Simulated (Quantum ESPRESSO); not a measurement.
Consider KI, space group Fm-3m.

It takes space group Fm-3m (No. 225, cubic). The conventional cell has a = 6.784 Å, b = 6.784 Å, c = 6.784 Å, α = 90.00°, β = 90.00°, γ = 90.00°. K has 6 I at 3.39 Å nearest. Nearest to I lie 6 K at 3.39 Å. Farther neighbours and most contacts between anions are not listed.

```xyz
2
Lattice="0.0000 3.3919 3.3919 3.3919 0.0000 3.3919 3.3919 3.3919 0.0000" Properties=species:S:1:pos:R:3 pbc="T T T"
K     0.0000    0.0000    0.0000
I     3.3919    3.3919    3.3919
```

Computed with Quantum ESPRESSO 7.5: DFT LDA, scalar-relativistic, plane waves, GBRV ultrasoft pseudopotentials. Settings: cutoff 40 Ry, 8×8×8 k-mesh, fixed occupations, response threshold 1.00e-18, field response on, q point (0, 0, 0).

Q: Give the Born charge (rows field, columns displacement), before the sum rule at this level of theory.

Neutrality makes the Born charges add up to zero, which they do to 0.01 e. The most electronegative element, I, alone carries negative charge. Mean Born charge (rows field, columns displacement), before the sum rule: K1 1.09, I2 -1.10 e.

Born charge (rows field, columns displacement), before the sum rule (e), principal values of the symmetric part by kind of site:

| atom | atoms with these values | low | middle | high | mean |
| --- | --- | --- | --- | --- | --- |
| K1 | 1 | 1.09 | 1.09 | 1.09 | 1.09 |
| I2 | 1 | -1.10 | -1.10 | -1.10 | -1.10 |

In full for I2:

```
-1.10  0.00  0.00
 0.00 -1.10  0.00
 0.00  0.00 -1.10
```

Wall times in the study that this comes from, which may hold more runs than are used here (LDA, KI, 2 atoms, cutoff 40 Ry), all on 8 MPI ranks of Arm Neoverse V2, shared host:

| program | run | k-mesh | wall time |
| --- | --- | --- | --- |
| Quantum ESPRESSO's pw.x | SCF | 4×4×4 | 2.2 s |
| Quantum ESPRESSO's pw.x | cell relaxation | 6×6×6 | 20 s |
| Quantum ESPRESSO's pw.x | SCF | 8×8×8 | 8.7 s |
| Quantum ESPRESSO's ph.x | phonons by linear response | 8×8×8 | 68 s |

Each time is that of one step. Some steps read the files of earlier runs, which need not all be listed here.

[Logs are printed without paths, hosts, clocks, repeated set-up lines and the standing remarks that a program may print on its own settings, such as how far it seeks lower states.]

[Hosts, paths, dates, database ids (printed as entryN), source tags and the programs' standing remarks are cut or masked in the printed files.]

[A step with changed settings may run another functional than the one named; its input shows which.]
